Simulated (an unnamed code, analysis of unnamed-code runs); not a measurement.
# Charge state 0 of SnV (split vacancy) in C (Fd-3m)

One charge state (0) of a complex in C (Fd-3m), run in a cell of 64 host atoms with 2 C taken out and 1 Sn put in.

Method: plane-wave PAW DFT, r2SCAN; relaxation and single points of a defect supercell, in the unnamed code.

Most raw output is cut from this account.

### Step 1. The starting structure

The cell holds 63 atoms: 62 C and 1 Sn. Cell: a = 7.121 Å, b = 7.121 Å, c = 7.121 Å, α = 90.0°, β = 90.0°, γ = 90.0°. It derives from C (space group Fd-3m). Nearest the centre at fractional (0.438, 0.438, 0.562): Sn63 at 0.00 Å, C59 at 1.94 Å, C22 at 1.94 Å, C37 at 1.94 Å, C41 at 1.94 Å, C26 at 1.94 Å, C12 at 1.94 Å, C7 at 2.63 Å.

The host's dielectric constants go in as inputs: 5.87 for the electrons alone, 5.87 with the ions, from a response run on this crystal (DFPT, PBEsol) at that run's own cell.

The cell's shortest repeat is 7.1 Å.

The total moment is held at 2 μB.

### Step 2. Relaxation, r2SCAN

Each atom starts 0.05 Å or so off its site in a random direction: a symmetric start keeps its symmetry, and would miss off-centre moves and Jahn–Teller distortions. Forces are taken at the zone centre alone. The moment is locked at 2 μB to get this spin state; other moments, where tried, are runs of their own.

File q0_M2.relax_smeared/input.yaml:

```yaml
crystal:
  lattice:
    - [7.1205178, 0.0, 0.0]
    - [0.0, 7.1205178, 0.0]
    - [0.0, 0.0, 7.1205178]
  atoms:
    - { symbol: C, position: [0.0, 0.0, 0.0] }
    - { symbol: C, position: [0.0, 0.25, 0.25] }
    - { symbol: C, position: [0.25, 0.0, 0.25] }
    - { symbol: C, position: [0.25, 0.25, 0.0] }
    - { symbol: C, position: [0.125, 0.125, 0.125] }
    - { symbol: C, position: [0.125, 0.375, 0.375] }
    - { symbol: C, position: [0.375, 0.125, 0.375] }
    - { symbol: C, position: [0.375, 0.375, 0.125] }
    - { symbol: C, position: [0.0, 0.0, 0.5] }
    - { symbol: C, position: [0.0, 0.25, 0.75] }
    - { symbol: C, position: [0.25, 0.0, 0.75] }
    - { symbol: C, position: [0.25, 0.25, 0.5] }
    - { symbol: C, position: [0.125, 0.125, 0.625] }
    - { symbol: C, position: [0.125, 0.375, 0.875] }
    - { symbol: C, position: [0.375, 0.125, 0.875] }
    - { symbol: C, position: [0.0, 0.5, 0.0] }
    - { symbol: C, position: [0.0, 0.75, 0.25] }
    - { symbol: C, position: [0.25, 0.5, 0.25] }
    - { symbol: C, position: [0.25, 0.75, 0.0] }
    - { symbol: C, position: [0.125, 0.625, 0.125] }
    - { symbol: C, position: [0.125, 0.875, 0.375] }
    - { symbol: C, position: [0.375, 0.625, 0.375] }
    - { symbol: C, position: [0.375, 0.875, 0.125] }
    - { symbol: C, position: [0.0, 0.5, 0.5] }
    - { symbol: C, position: [0.0, 0.75, 0.75] }
    - { symbol: C, position: [0.25, 0.5, 0.75] }
    - { symbol: C, position: [0.25, 0.75, 0.5] }
    - { symbol: C, position: [0.125, 0.625, 0.625] }
    - { symbol: C, position: [0.125, 0.875, 0.875] }
    - { symbol: C, position: [0.375, 0.625, 0.875] }
    - { symbol: C, position: [0.375, 0.875, 0.625] }
    - { symbol: C, position: [0.5, 0.0, 0.0] }
    - { symbol: C, position: [0.5, 0.25, 0.25] }
    - { symbol: C, position: [0.75, 0.0, 0.25] }
    - { symbol: C, position: [0.75, 0.25, 0.0] }
    - { symbol: C, position: [0.625, 0.125, 0.125] }
    - { symbol: C, position: [0.625, 0.375, 0.375] }
    - { symbol: C, position: [0.875, 0.125, 0.375] }
    - { symbol: C, position: [0.875, 0.375, 0.125] }
    - { symbol: C, position: [0.5, 0.0, 0.5] }
    - { symbol: C, position: [0.5, 0.25, 0.75] }
    - { symbol: C, position: [0.75, 0.0, 0.75] }
    - { symbol: C, position: [0.75, 0.25, 0.5] }
    - { symbol: C, position: [0.625, 0.125, 0.625] }
    - { symbol: C, position: [0.625, 0.375, 0.875] }
    - { symbol: C, position: [0.875, 0.125, 0.875] }
    - { symbol: C, position: [0.875, 0.375, 0.625] }
    - { symbol: C, position: [0.5, 0.5, 0.0] }
    - { symbol: C, position: [0.5, 0.75, 0.25] }
    - { symbol: C, position: [0.75, 0.5, 0.25] }
    - { symbol: C, position: [0.75, 0.75, 0.0] }
    - { symbol: C, position: [0.625, 0.625, 0.125] }
    - { symbol: C, position: [0.625, 0.875, 0.375] }
    - { symbol: C, position: [0.875, 0.625, 0.375] }
    - { symbol: C, position: [0.875, 0.875, 0.125] }
    - { symbol: C, position: [0.5, 0.75, 0.75] }
    - { symbol: C, position: [0.75, 0.5, 0.75] }
    - { symbol: C, position: [0.75, 0.75, 0.5] }
    - { symbol: C, position: [0.625, 0.625, 0.625] }
    - { symbol: C, position: [0.625, 0.875, 0.875] }
    - { symbol: C, position: [0.875, 0.625, 0.875] }
    - { symbol: C, position: [0.875, 0.875, 0.625] }
    - { symbol: Sn, position: [0.4375, 0.4375, 0.5625] }
  host:
    repeats: [2, 2, 2]
    atoms:
      - { symbol: C, position: [0.0, 0.0, 0.0] }
      - { symbol: C, position: [0.0, 0.5, 0.5] }
      # ... 6 more atoms of the perfect host
basis:
  ecutwfc: 500
  xc_grid: 2
hamiltonian:
  xc: r2scan
kpoints:
  mp_grid: { grid: [1, 1, 1] }
magnetization:
  spin_polarized: true
  initial_magnetization: 2
  spin_locking: { lock_magnetization: hard }
scf:
  occupations: { method: fermi_dirac, width: 0.01 }
  max_iter: 100
output:
  forces: true
  charged_corrections:
    epsilon: 5.87
    static_epsilon: 5.87
    defect_position: [0.4375, 0.4375, 0.5625]
relax:
  f_tol: 0.01
  max_steps: 80
  random_displacement: { amplitude: 0.05, seed: 6572 }
checkpoint:
  write: "../q0_M2.relax_smeared.run"
  compress: false
  write_wavefunctions: true
  write_every: 100000
```

The run is started by

```
$ dft run input.yaml --threads 4 --pin off --max-ram 8478MiB --backend cpu --events-out ev --progress --plain --runs-dir out
```

Elapsed: 58 s, on 4 threads of Arm Neoverse V2, shared host; peak memory 0.96 GiB.

Relaxation path:

```csv
step,energy less that of the first step (eV),largest force component (eV/Å)
1,0.0000,7.5241
2,-7.0436,2.1821
3,-7.9261,0.3157
4,-7.9500,0.0234
5,-7.9501,0.0048
```

The atoms that moved most (Å, from the sites as typed, ahead of the random displacement, the mean shift of all atoms taken out):

```csv
atom,dx,dy,dz,length
C22,-0.134,0.084,-0.084,0.180
C59,0.084,0.084,0.134,0.180
C37,0.084,-0.134,-0.084,0.180
C26,-0.084,0.134,0.084,0.180
C41,0.134,-0.084,0.084,0.180
C12,-0.084,-0.084,-0.134,0.180
C27,-0.043,0.036,-0.013,0.057
C18,-0.043,0.013,-0.036,0.057
```

The largest force component ends at 0.0048 eV/Å, within the tolerance of 0.01 eV/Å. The energy fell by 7.95 eV, counted from the randomly displaced start.

The atoms nearest to the centre after the run:

```csv
atom,distance (Å)
Sn63,0.004
C41,2.086
C37,2.087
C59,2.089
C12,2.090
C26,2.091
C22,2.092
C44,2.683
C43,2.683
C45,2.684
C57,2.684
C7,2.686
C33,2.686
C30,2.688
C56,2.688
C6,2.689
```

Neighbours of the added atoms: Sn63: C59 2.09, C22 2.09, C37 2.09 Å.

### Step 3. Single point

Defect states can disperse in a cell of this size, so the energy is taken again at a 2×2×2 shifted mesh, on the relaxed structure. This run also reports how far each state near the gap is spread, and the spin density at the nuclei.

The sampling is now a 2×2×2 shifted mesh.

File q0_M2.point/input.yaml:

```yaml
crystal:
  checkpoint: "../q0_M2.relax_smeared.run"
  host: checkpoint
basis:
  ecutwfc: 500
  xc_grid: 2
hamiltonian:
  xc: r2scan
kpoints:
  mp_grid: { grid: [2, 2, 2], shift: [0.5, 0.5, 0.5] }
magnetization:
  spin_polarized: true
  initial_magnetization: 2
  spin_locking: { lock_magnetization: hard }
scf:
  occupations: { method: fermi_dirac, width: 0.01 }
  max_iter: 100
output:
  forces: true
  eigenvalues: true
  charged_corrections:
    epsilon: 5.87
    static_epsilon: 5.87
    defect_position: [0.4375, 0.4375, 0.5625]
  eigenstates: { localisation: true }
  populations: true
  efg: {}
  band_densities: [{ bands: [v1, v1] }, { bands: [c1, c1] }]
  write_density: true
  write_potential: true
  volumetric_format: npy
checkpoint:
  read: "../q0_M2.relax_smeared.run"
  write: "../q0_M2.point.run"
  compress: false
  write_wavefunctions: false
  write_every: 100000
```

Wall time 72 s (4 threads); peak memory 2.2 GiB.

Under r2SCAN at a 2×2×2 shifted mesh the largest force component on this structure is 0.24 eV/Å, so it isn't at rest in these settings.

States next to the filling edge at the first k-point, on the run's own zero (eigenstates.tsv). The participation number counts the atoms that a state is spread over, of 63; bands count from 0.

```csv
spin,band,energy (eV),occupation,participation,largest share on,share
down,124,11.762,1.00,55.6,C14,0.02
down,125,12.105,1.00,38.3,C22,0.06
down,126,12.659,1.00,53.3,C24,0.03
down,127,12.869,1.00,42.7,C12,0.07
down,128,13.045,1.00,24.4,C12,0.11
down,129,13.335,1.00,19.3,Sn63,0.09
down,130,15.007,0.00,10.5,C12,0.20
down,131,15.721,0.00,11.8,C22,0.14
down,132,19.044,0.00,59.2,C21,0.02
down,133,19.069,0.00,55.2,C8,0.03
down,134,19.190,0.00,57.7,C1,0.03
up,126,12.514,1.00,17.9,C12,0.14
up,127,12.526,1.00,49.6,C22,0.03
up,128,12.851,1.00,27.8,C22,0.08
up,129,12.886,1.00,58.2,C18,0.03
up,130,14.104,1.00,11.3,C12,0.19
up,131,14.863,1.00,13.8,C22,0.13
up,132,18.994,0.00,59.4,C21,0.02
up,133,19.035,0.00,55.3,C8,0.03
up,134,19.142,0.00,58.3,C1,0.03
up,135,19.346,0.00,60.9,C13,0.02
up,136,19.367,0.00,62.2,Sn63,0.02
```

Under r2SCAN at the first k-point of a 2×2×2 shifted mesh, the highest filled state is spin up, spread over 14 of 63 atoms, and the lowest empty one, 0.14 eV above it, is spin down, spread over 11 of 63 atoms.

Valence electrons by atom (Löwdin), nearest atoms first, with the excess over far atoms of the same element, which can also hold differences between inequivalent host sites (the log counts sites from 0):

```csv
atom,distance from the centre (Å),electrons,excess
Sn63,0.00,12.634,-
C41,2.09,4.220,0.239
C37,2.09,4.221,0.239
C59,2.09,4.221,0.239
C12,2.09,4.220,0.239
C26,2.09,4.220,0.239
C22,2.09,4.221,0.239
C44,2.68,3.987,0.005
```

The largest moments in the atoms' spheres: C41 0.14, C12 0.14, C26 0.14, C37 0.14, C22 0.14, C59 0.14 μB.

Contact couplings A = (2/3) μ0 ge μB gN μN ρs / (2S h), for each element's most abundant magnetic isotope:

```csv
atom,isotope,distance from the centre (Å),contact spin density (e/Å³),A (MHz)
Sn63,119Sn,0.00,-8.25,1025.1
C12,13C,2.09,0.531,44.3
C41,13C,2.09,0.531,44.3
C26,13C,2.09,0.531,44.2
C37,13C,2.09,0.529,44.1
C22,13C,2.09,0.529,44.0
C59,13C,2.09,0.529,44.0
C39,13C,4.44,0.151,12.5
C9,13C,4.44,0.151,12.5
C32,13C,4.44,0.151,12.5
```

Spin density in the ab plane at fractional z = 0.563, through the centre, with atoms of C and Sn within 0.45 Å of it.

Ten even steps from '0' (-0.01 e/Å³) to '9' (0.19 e/Å³), each cell a mean:
```
01000000000000000000
00000000000000001100
00000000000000001110
00000000000000001110
00000000000000000000
00000000000110000000
00000000001452000000
00000000002695100000
00000000001464100000
00000000110121000000
00000001551000000000
00000001451000000000
00001210110000000000
00013641000000000000
00014962000000000000
00001431000000000000
00000110000000000000
00000000000000000000
11000000000000000001
11000000000000000000
```
Columns run along a (7.1 Å), rows up along b (7.1 Å). Atoms in or near the plane, at fractional coordinates: C at (0.00, 0.00), C at (0.13, 0.13), C at (0.00, 0.50), C at (0.37, 0.88), C at (0.50, 0.00), C at (0.88, 0.38), C at (0.75, 0.75), C at (0.88, 0.88), Sn at (0.44, 0.44).

Valence density in the ab plane at fractional z = 0.563, through the centre, with atoms of C and Sn within 0.45 Å of it. It is the smooth field of the valence electrons, not physical close to the nuclei.

Ten steps, logarithmic in the rise over the least value, from '_' (0 e/Å³) to '@' (12 e/Å³), each cell a mean:
```
++==::____..::==++++++==::..__..::==++++
==::..__..::==++++++==::..__..::==++++++
::..__..::==++++++==::..__..::==++++++==
..__..::==++++++==::..__..::==++++++==::
__..::==++++==--::..____::==++++++==::..
..--==++++==--::______::--++++++==::____
::==++++==--::..____..--==++++==::..__..
==++++==--::........::--====--::..__..::
++++==--::....--====--------::____..::==
++++--::....::++####++--::..____..::==++
++--::____..==##@@@@##==..____..::==++++
==::..____..==##@@@@##==..____::==++++++
::..____..::--++####++--....::--++++++==
..____::--------====::....::--++++++==::
__..::--====--::........::--==++++==::..
..::==++++==--..____..::--++++++==::..__
::==++++++--::______::--==++++==::..__..
==++++++==::____..::--++++++==::..__..::
++++++==::..__..::==++++++==--..__..::==
++++==::..__..::==++++++==::..__..::==++
```
Columns run along a (7.1 Å), rows up along b (7.1 Å). Atoms in or near the plane, at fractional coordinates: C at (0.00, 0.00), C at (0.13, 0.13), C at (0.00, 0.50), C at (0.37, 0.88), C at (0.50, 0.00), C at (0.88, 0.38), C at (0.75, 0.75), C at (0.88, 0.88), Sn at (0.44, 0.44).

Electrostatic potential energy in the ab plane at fractional z = 0.563, through the centre, with atoms of C and Sn within 0.45 Å of it. With pseudopotentials it is smooth inside the atoms' cores, unlike the true potential.

Ten even steps from '_' (-26 eV) to '@' (15 eV), each cell a mean:
```
::**@@@@@@@@%%##**--..**@@@@@@@@%%##**--
##%%@@@@@@@@++..--**##%%@@@@@@@@**::--**
@@@@@@@@%%%%==__::##@@@@@@@@@@%%++__::##
@@@@@@%%++==**++**%%@@@@@@%%++==++++**%%
@@@@@@##..__++%%@@@@@@@@@@##..__==%%@@@@
@@%%****==--##@@@@@@@@@@##**::..++@@@@@@
%%++..--####%%@@@@@@@@%%++==**##%%@@@@@@
%%==__--##@@@@%%%%%%@@%%++++%%@@@@@@@@%%
==**++**%%@@%%**++++**%%%%%%@@@@@@@@%%++
__==%%@@@@@@**++%%%%****@@@@@@@@@@@@##..
::**@@@@@@%%++%%@@@@%%++%%@@@@@@%%##**--
##%%@@@@@@%%++%%@@@@%%++%%@@@@@@**::--**
@@@@@@@@@@@@##**%%%%++**%%@@@@%%++__::##
@@@@@@@@%%%%%%##++++**%%@@%%**++**++++%%
@@@@@@%%++++%%@@%%%%@@@@@@##--__==%%@@@@
@@%%****++++%%@@@@@@@@%%####==..++%%@@@@
@@++..::**%%@@@@@@@@@@**----**##%%@@@@@@
%%==__..##@@@@@@@@@@%%++__..**@@@@@@@@@@
==++==++%%@@@@@@%%**==++==++%%@@@@@@%%**
__==%%@@@@@@@@@@##..__==%%%%@@@@@@@@##..
```
Columns run along a (7.1 Å; values clipped at the 3rd and 97th percentile), rows up along b (7.1 Å). Atoms in or near the plane, at fractional coordinates: C at (0.00, 0.00), C at (0.13, 0.13), C at (0.00, 0.50), C at (0.37, 0.88), C at (0.50, 0.00), C at (0.88, 0.38), C at (0.75, 0.75), C at (0.88, 0.88), Sn at (0.44, 0.44).

### Step 4. One more run at this charge

The first relaxation is repeated from another random start, with a change in its input.

File q0_M2.try0/input.yaml:

```yaml
crystal:
  lattice:
    - [7.1205178, 0.0, 0.0]
    - [0.0, 7.1205178, 0.0]
    - [0.0, 0.0, 7.1205178]
  atoms:
    - { symbol: C, position: [0.0, 0.0, 0.0] }
    - { symbol: C, position: [0.0, 0.25, 0.25] }
[... 4 atom lines left out ...]
    - { symbol: C, position: [0.375, 0.125, 0.375] }
[... 4 atom lines left out ...]
    - { symbol: C, position: [0.25, 0.25, 0.5] }
[... 9 atom lines left out ...]
    - { symbol: C, position: [0.375, 0.625, 0.375] }
[... 3 atom lines left out ...]
    - { symbol: C, position: [0.25, 0.5, 0.75] }
[... 10 atom lines left out ...]
    - { symbol: C, position: [0.625, 0.375, 0.375] }
[... 3 atom lines left out ...]
    - { symbol: C, position: [0.5, 0.25, 0.75] }
[... 1 atom line left out ...]
    - { symbol: C, position: [0.75, 0.25, 0.5] }
    - { symbol: C, position: [0.625, 0.125, 0.625] }
[... 11 atom lines left out ...]
    - { symbol: C, position: [0.5, 0.75, 0.75] }
    - { symbol: C, position: [0.75, 0.5, 0.75] }
[... 1 atom line left out ...]
    - { symbol: C, position: [0.625, 0.625, 0.625] }
[... 3 atom lines left out ...]
    - { symbol: Sn, position: [0.4375, 0.4375, 0.5625] }
  host:
    repeats: [2, 2, 2]
    atoms:
      - { symbol: C, position: [0.0, 0.0, 0.0] }
      - { symbol: C, position: [0.0, 0.5, 0.5] }
      # ... 6 more atoms of the perfect host
basis:
  ecutwfc: 500
  xc_grid: 2
hamiltonian:
  xc: r2scan
kpoints:
  mp_grid: { grid: [1, 1, 1] }
magnetization:
  spin_polarized: true
  initial_magnetization: 2
  spin_locking: { lock_magnetization: hard }
scf:
  occupations: { method: cold, width: 0.3 }
  max_iter: 100
output:
  forces: true
  charged_corrections:
    epsilon: 5.87
    static_epsilon: 5.87
    defect_position: [0.4375, 0.4375, 0.5625]
relax:
  f_tol: 0.01
  max_steps: 40
  random_displacement: { amplitude: 0.05, seed: 6671 }
```

Wall time 59 s (4 threads); peak memory 0.92 GiB.

What was changed: wide smearing. The energy stays within 0.1 meV, so this change doesn't matter here.

From the caveats of place-levels on the r2SCAN run of this state at a 2×2×2 shifted mesh, each cut to its opening words:

- charge 0 (2 μB): flagged: stability check not made

### Step 5. What came out

- charge: 0
- total moment: 2.00 μB, locked in the input
- energy gained in the first finished relaxation of this state as set up: 7.95 eV, from the start as set up
- largest displacement from the places given at the start: 0.18 Å
- atoms nearest to the centre: Sn 0.00, C 2.09, C 2.09, C 2.09, C 2.09, C 2.09, C 2.09 Å
- highest filled state at the first k-point: spin up, spread over 14 of 63 atoms
- lowest empty state at the first k-point: 0.14 eV above it, spin down, spread over 11 of 63 atoms

**Reading.** At charge 0 the cell relaxes by 7.95 eV from its start (a figure that depends in part on that start) in its first finished relaxation; after the last one (r2SCAN) atoms stand up to 0.18 Å from the places given at the start; at the first k-point the highest filled state is spread over 14 of 63 atoms and the lowest empty one lies 0.14 eV above it. place-levels (r2SCAN) holds charge 0 at 2 μB, and puts (0/−1) at 1.61 eV above the valence top, with a gap of 4.36 eV. The energy fell by 7.950 eV from the randomly displaced start; against the sites as typed, C22 ends farthest off, by 0.18 Å, once the mean shift is taken out. Limits: the images are only 7.1 Å apart; r2SCAN makes the gap too small and tends to spread out bound carriers; spin–orbit coupling, which can matter with heavy atoms, is left out; force components of up to 0.24 eV/Å remain in a run at the final settings.

[Logs are printed without paths, hosts, clocks, repeated set-up lines and the standing remarks that a program may print on its own settings, such as how far it seeks lower states.]

[Hosts, paths, dates, database ids (printed as entryN), source tags and the programs' standing remarks are cut or masked in the printed files.]

[A defect's name tells the site on which it was built; relaxed atoms can leave that site.]

[For some hosts the program warned that the k-mesh of the response run may be too coarse for force constants and the static dielectric constant; such warnings are not shown here.]
